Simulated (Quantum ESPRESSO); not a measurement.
# SnAs (Fm-3m): zone-centre phonons, part 2 of 2

Which modes does SnAs (Fm-3m) have at the zone centre?

Quantum ESPRESSO 7.5; DFT LDA, scalar-relativistic, plane waves, GBRV ultrasoft pseudopotentials.

So far. Step 2 (A probe with smearing): No gap opens on this mesh, so smearing is kept; the start stands at -0.076 GPa. Step 4 (Ground state): The cell stands at 0.012 GPa, close enough for phonons. The relaxed cell has a = 5.672 Å (conventional setting).

The database entry behind the starting cell differs from later determinations by our own check (an axis about 0.7 % short against later determinations), so it need not match the best structure at ambient conditions.

## 5. Zone-centre response

At q = 0 one unit cell holds all displacements; symmetry groups them into irreducible representations that are solved one by one. With smeared occupations no response to a homogeneous field can be asked.

ph.in

```
phonons
&inputph
   prefix = 'x'
   outdir = './tmp'
   fildyn = 'g.dyn'
   tr2_ph = 1.0d-18
   alpha_mix(1) = 0.4
   nmix_ph = 8
/
0.000000000000 0.000000000000 0.000000000000
```

Launch:

```sh
> OMP_NUM_THREADS=1 mpirun -n 4 ph.x -nk 4 -in ph.in > ph.out
```

The log of the run:

```text
[banners, grids, parts of the stress and lines that vanish by symmetry left out]
[banner, memory and clock lines left out]
Program PHONON v.7.5

     ./tmp/x.save/

     IMPORTANT: XC functional enforced from input :
     Exchange-correlation= PZ
                           (   1   1   0   0   0   0   0)
     Any further DFT definition will be discarded
     Please, verify this is what you really want

     G-vector sticks info

     Reading collected, re-writing distributed wavefunctions in ./tmp/

     Number and degeneracy of irreps per q-point
       N         xq(1)         xq(2)         xq(3)   N irreps
       1   0.000000000   0.000000000   0.000000000       2
        3   3

     Calculation of q =    0.0000000   0.0000000   0.0000000

     phonons

     bravais-lattice index     =            0
     lattice parameter (alat)  =       7.5796  a.u.
     unit-cell volume          =     307.9133 (a.u.)^3
     number of atoms/cell      =            2
     number of atomic types    =            2
     kinetic-energy cut-off    =      40.0000  Ry
     charge density cut-off    =     240.0000  Ry
     convergence threshold     =      1.0E-18
     beta                      =       0.4000
     number of iterations used =            8
     Exchange-correlation= PZ
                           (   1   1   0   0   0   0   0)

     celldm(1)=    7.57963  celldm(2)=    0.00000  celldm(3)=    0.00000
     celldm(4)=    0.00000  celldm(5)=    0.00000  celldm(6)=    0.00000

     crystal axes: (cart. coord. in units of alat)
               a(1) = (  0.0000  0.7071  0.7071 )
               a(2) = (  0.7071  0.0000  0.7071 )
               a(3) = (  0.7071  0.7071  0.0000 )

     reciprocal axes: (cart. coord. in units 2 pi/alat)
               b(1) = ( -0.7071  0.7071  0.7071 )
               b(2) = (  0.7071 -0.7071  0.7071 )
               b(3) = (  0.7071  0.7071 -0.7071 )

     Atoms inside the unit cell:

     Cartesian axes

     site n.  atom      mass           positions (alat units)
        1  Sn    118.7100   tau(    1) = (    0.00000    0.00000    0.00000  )
        2  As     74.9216   tau(    2) = (    0.70711    0.70711    0.70711  )

     Computing dynamical matrix for
                    q = (   0.0000000   0.0000000   0.0000000 )

     49 Sym.Ops. (with q -> -q+G )

     G cutoff =  349.2586  (  19339 G-vectors)     FFT grid: ( 40, 40, 40)
     G cutoff =  232.8391  (  10489 G-vectors)  smooth grid: ( 32, 32, 32)

     number of k points=    47  Marzari-Vanderbilt smearing, width (Ry)=  0.0200
                       cart. coord. in units 2pi/alat
        k(    1) = (   0.0000000   0.0000000   0.0000000), wk =   0.0020000
        k(    2) = (   0.0707107   0.0707107  -0.0707107), wk =   0.0160000
        k(    3) = (   0.1414214   0.1414214  -0.1414214), wk =   0.0160000
        [... further k-points left out ...]

     PseudoPot. # 1 for Sn read from file:
     ./pseudo/Sn.upf
     Pseudo is Ultrasoft + core correction, Zval = 14.0
     Using radial grid of  891 points,  6 beta functions with:
                l(1) =   0
                l(2) =   0
                l(3) =   1
                l(4) =   1
                l(5) =   2
                l(6) =   2
     Q(r) pseudized with  8 coefficients,  rinner =    1.350   1.350   1.350
                                                       1.350   1.350

     PseudoPot. # 2 for As read from file:
     ./pseudo/As.upf
     Pseudo is Ultrasoft + core correction, Zval =  5.0
     Using radial grid of  875 points,  6 beta functions with:
                l(1) =   0
                l(2) =   0
                l(3) =   1
                l(4) =   1
                l(5) =   2
                l(6) =   2
     Q(r) pseudized with  8 coefficients,  rinner =    1.300   1.300   1.300
                                                       1.300   1.300

     Mode symmetry, O_h (m-3m)  point group:

     Atomic displacements:
     There are    2 irreducible representations

     Representation     1      3 modes -  To be done

     Representation     2      3 modes -  To be done

     Alpha used in Ewald sum =   2.4000

     Representation #   1 modes #   1   2   3

     Self-consistent Calculation
      iter #   1   av.it.:   5.4
      thresh= 1.000E-02 alpha_mix =  0.400 |ddv_scf|^2 =  5.170E-08
      iter #   2   av.it.:  13.9
      thresh= 2.274E-05 alpha_mix =  0.400 |ddv_scf|^2 =  1.225E-08
      iter #   3   av.it.:  14.2
      thresh= 1.107E-05 alpha_mix =  0.400 |ddv_scf|^2 =  8.817E-10
      iter #   4   av.it.:  14.8
      thresh= 2.969E-06 alpha_mix =  0.400 |ddv_scf|^2 =  2.815E-12
      iter #   5   av.it.:  15.1
      thresh= 1.678E-07 alpha_mix =  0.400 |ddv_scf|^2 =  3.356E-13
      iter #   6   av.it.:  15.3
      thresh= 5.793E-08 alpha_mix =  0.400 |ddv_scf|^2 =  9.337E-15
      iter #   7   av.it.:  15.2
      thresh= 9.663E-09 alpha_mix =  0.400 |ddv_scf|^2 =  9.826E-17
      iter #   8   av.it.:  15.1
      thresh= 9.913E-10 alpha_mix =  0.400 |ddv_scf|^2 =  1.538E-18
      iter #   9   av.it.:  14.9
      thresh= 1.240E-10 alpha_mix =  0.400 |ddv_scf|^2 =  1.267E-19

     End of self-consistent calculation

     Convergence has been achieved

     Representation #   2 modes #   4   5   6

     Self-consistent Calculation
      iter #   1   av.it.:   8.1
      thresh= 1.000E-02 alpha_mix =  0.400 |ddv_scf|^2 =  2.709E-06
      iter #   2   av.it.:  13.7
      thresh= 1.646E-04 alpha_mix =  0.400 |ddv_scf|^2 =  1.647E-07
      iter #   3   av.it.:  14.8
      thresh= 4.058E-05 alpha_mix =  0.400 |ddv_scf|^2 =  3.073E-09
      iter #   4   av.it.:  14.9
      thresh= 5.543E-06 alpha_mix =  0.400 |ddv_scf|^2 =  1.220E-10
      iter #   5   av.it.:  15.4
      thresh= 1.105E-06 alpha_mix =  0.400 |ddv_scf|^2 =  6.325E-13
      iter #   6   av.it.:  14.8
      thresh= 7.953E-08 alpha_mix =  0.400 |ddv_scf|^2 =  1.057E-13
      iter #   7   av.it.:  15.3
      thresh= 3.251E-08 alpha_mix =  0.400 |ddv_scf|^2 =  8.978E-17
      iter #   8   av.it.:  15.3
      thresh= 9.475E-10 alpha_mix =  0.400 |ddv_scf|^2 =  1.811E-17
      iter #   9   av.it.:  15.6
      thresh= 4.255E-10 alpha_mix =  0.400 |ddv_scf|^2 =  6.594E-20

     End of self-consistent calculation

     Convergence has been achieved

     Number of q in the star =    1
     List of q in the star:
          1   0.000000000   0.000000000   0.000000000

     Diagonalizing the dynamical matrix

     q = (    0.000000000   0.000000000   0.000000000 )

 **************************************************************************
     freq (    1) =      -0.237948 [THz] =      -7.937087 [cm-1]
     freq (    2) =      -0.237948 [THz] =      -7.937087 [cm-1]
     freq (    3) =      -0.237948 [THz] =      -7.937087 [cm-1]
     freq (    4) =       2.703402 [THz] =      90.175786 [cm-1]
     freq (    5) =       2.703402 [THz] =      90.175786 [cm-1]
     freq (    6) =       2.703402 [THz] =      90.175786 [cm-1]
 **************************************************************************

     Mode symmetry, O_h (m-3m)  point group:

     freq (   1-   3) =         -7.9  [cm-1]   --> T_1u G_15  G_4- I
     freq (   4-   6) =         90.2  [cm-1]   --> T_1u G_15  G_4- I
```

Wall time 57 s (4 MPI ranks of Arm Neoverse V2, shared host).

Read from the output:

```
largest acoustic frequency at the zone centre before the sum rule : -7.94 cm⁻¹
highest optical zone-centre mode (no LO-TO term)                  : 90.18 cm⁻¹
lowest optical zone-centre mode                                   : 90.18 cm⁻¹
```

The acoustic modes at Γ come out as far as 7.9 cm⁻¹ from zero, where they should vanish, a small numerical error.

## 6. Zone-centre analysis

A rigid shift of the crystal must cost nothing, but grids and finite bases break this; the acoustic sum rule is imposed before the matrix is diagonalised again.

dynmat.in

```
&input
   fildyn = 'g.dyn'
   asr = 'simple'
   fileig = 'dynmat.eig'
/
```

Launch:

```sh
> dynmat.x -in dynmat.in > dynmat.out
```

The log of the run:

```text
[banner, memory and clock lines left out]
Program DYNMAT v.7.5

     Reading Dynamical Matrix from file g.dyn
     ...Force constants read
     ...epsilon and Z* not read (not found on file)
     A direction for q was not specified:TO-LO splitting will be absent

     Polarizability (A^3 units)
     multiply by 1.000000 for Clausius-Mossotti correction
         0.000000    0.000000    0.000000
         0.000000    0.000000    0.000000
         0.000000    0.000000    0.000000

     IR activities are in (D/A)^2/amu units

# mode   [cm-1]    [THz]      IR
    1     -0.00   -0.0000    0.0000
    2      0.00    0.0000    0.0000
    3      0.00    0.0000    0.0000
    4     90.48    2.7125    0.0000
    5     90.48    2.7125    0.0000
    6     90.48    2.7125    0.0000
```

Wall time 0.47 s (1 thread).

This step gave:

```
highest optical zone-centre mode (no LO-TO term) : 90.48 cm⁻¹
lowest optical zone-centre mode                  : 90.48 cm⁻¹
```

Unit eigenvectors of the mass-weighted matrix after the sum rule; no LO-TO term. Modes at Γ, with each element's share of the kinetic energy:

| mode | frequency (cm⁻¹) | symmetry | Sn % | As % |
| --- | --- | --- | --- | --- |
| 1 | 0.0 | acoustic | 61 | 39 |
| 2 | 0.0 | acoustic | 61 | 39 |
| 3 | 0.0 | acoustic | 61 | 39 |
| 4 | 90.5 | T1u | 39 | 61 |
| 5 | 90.5 | T1u | 39 | 61 |
| 6 | 90.5 | T1u | 39 | 61 |

Displacements in mode 6 (90.5 cm⁻¹), the largest set to 1:
```
Sn1  0.00  0.00 -0.63
As2  0.00  0.00  1.00
```

The rule moves no optical mode by more than 0.4 cm⁻¹.

## 7. Outcome

```yaml
space_group_after_relaxation: Fm-3m
volume_per_atom: 22.8 Å³
highest_optical_zone_centre_mode_no_lo_to_term: 90.5 cm⁻¹
imaginary_optical_modes_at_the_zone_centre_no_q_mesh_in_this_session: none
```

What this shows: At the LDA level the optical modes of SnAs (Fm-3m) at the zone centre lie at 90 cm⁻¹. Left out of this account: PBE with GBRV ultrasoft, since it is gradient-corrected and no frozen-mode check or second program bears its response out. What is said of the levels holds for those shown. These are harmonic frequencies at zero temperature: anharmonic shifts and linewidths and thermal expansion are left out. In a metal the frequencies hang on the k mesh and the smearing, most of all near Kohn anomalies. The runs are without spin polarisation, although the cell has an odd electron count or an open d or f shell, so a magnetic state was not tested.

[Host names and launcher messages were left out of these logs when they were recorded.]

[Logs are printed without paths, hosts, clocks, repeated set-up lines and the standing remarks that a program may print on its own settings, such as how far it seeks lower states.]

[Hosts, paths, dates, database ids (printed as entryN), source tags and the programs' standing remarks are cut or masked in the printed files.]
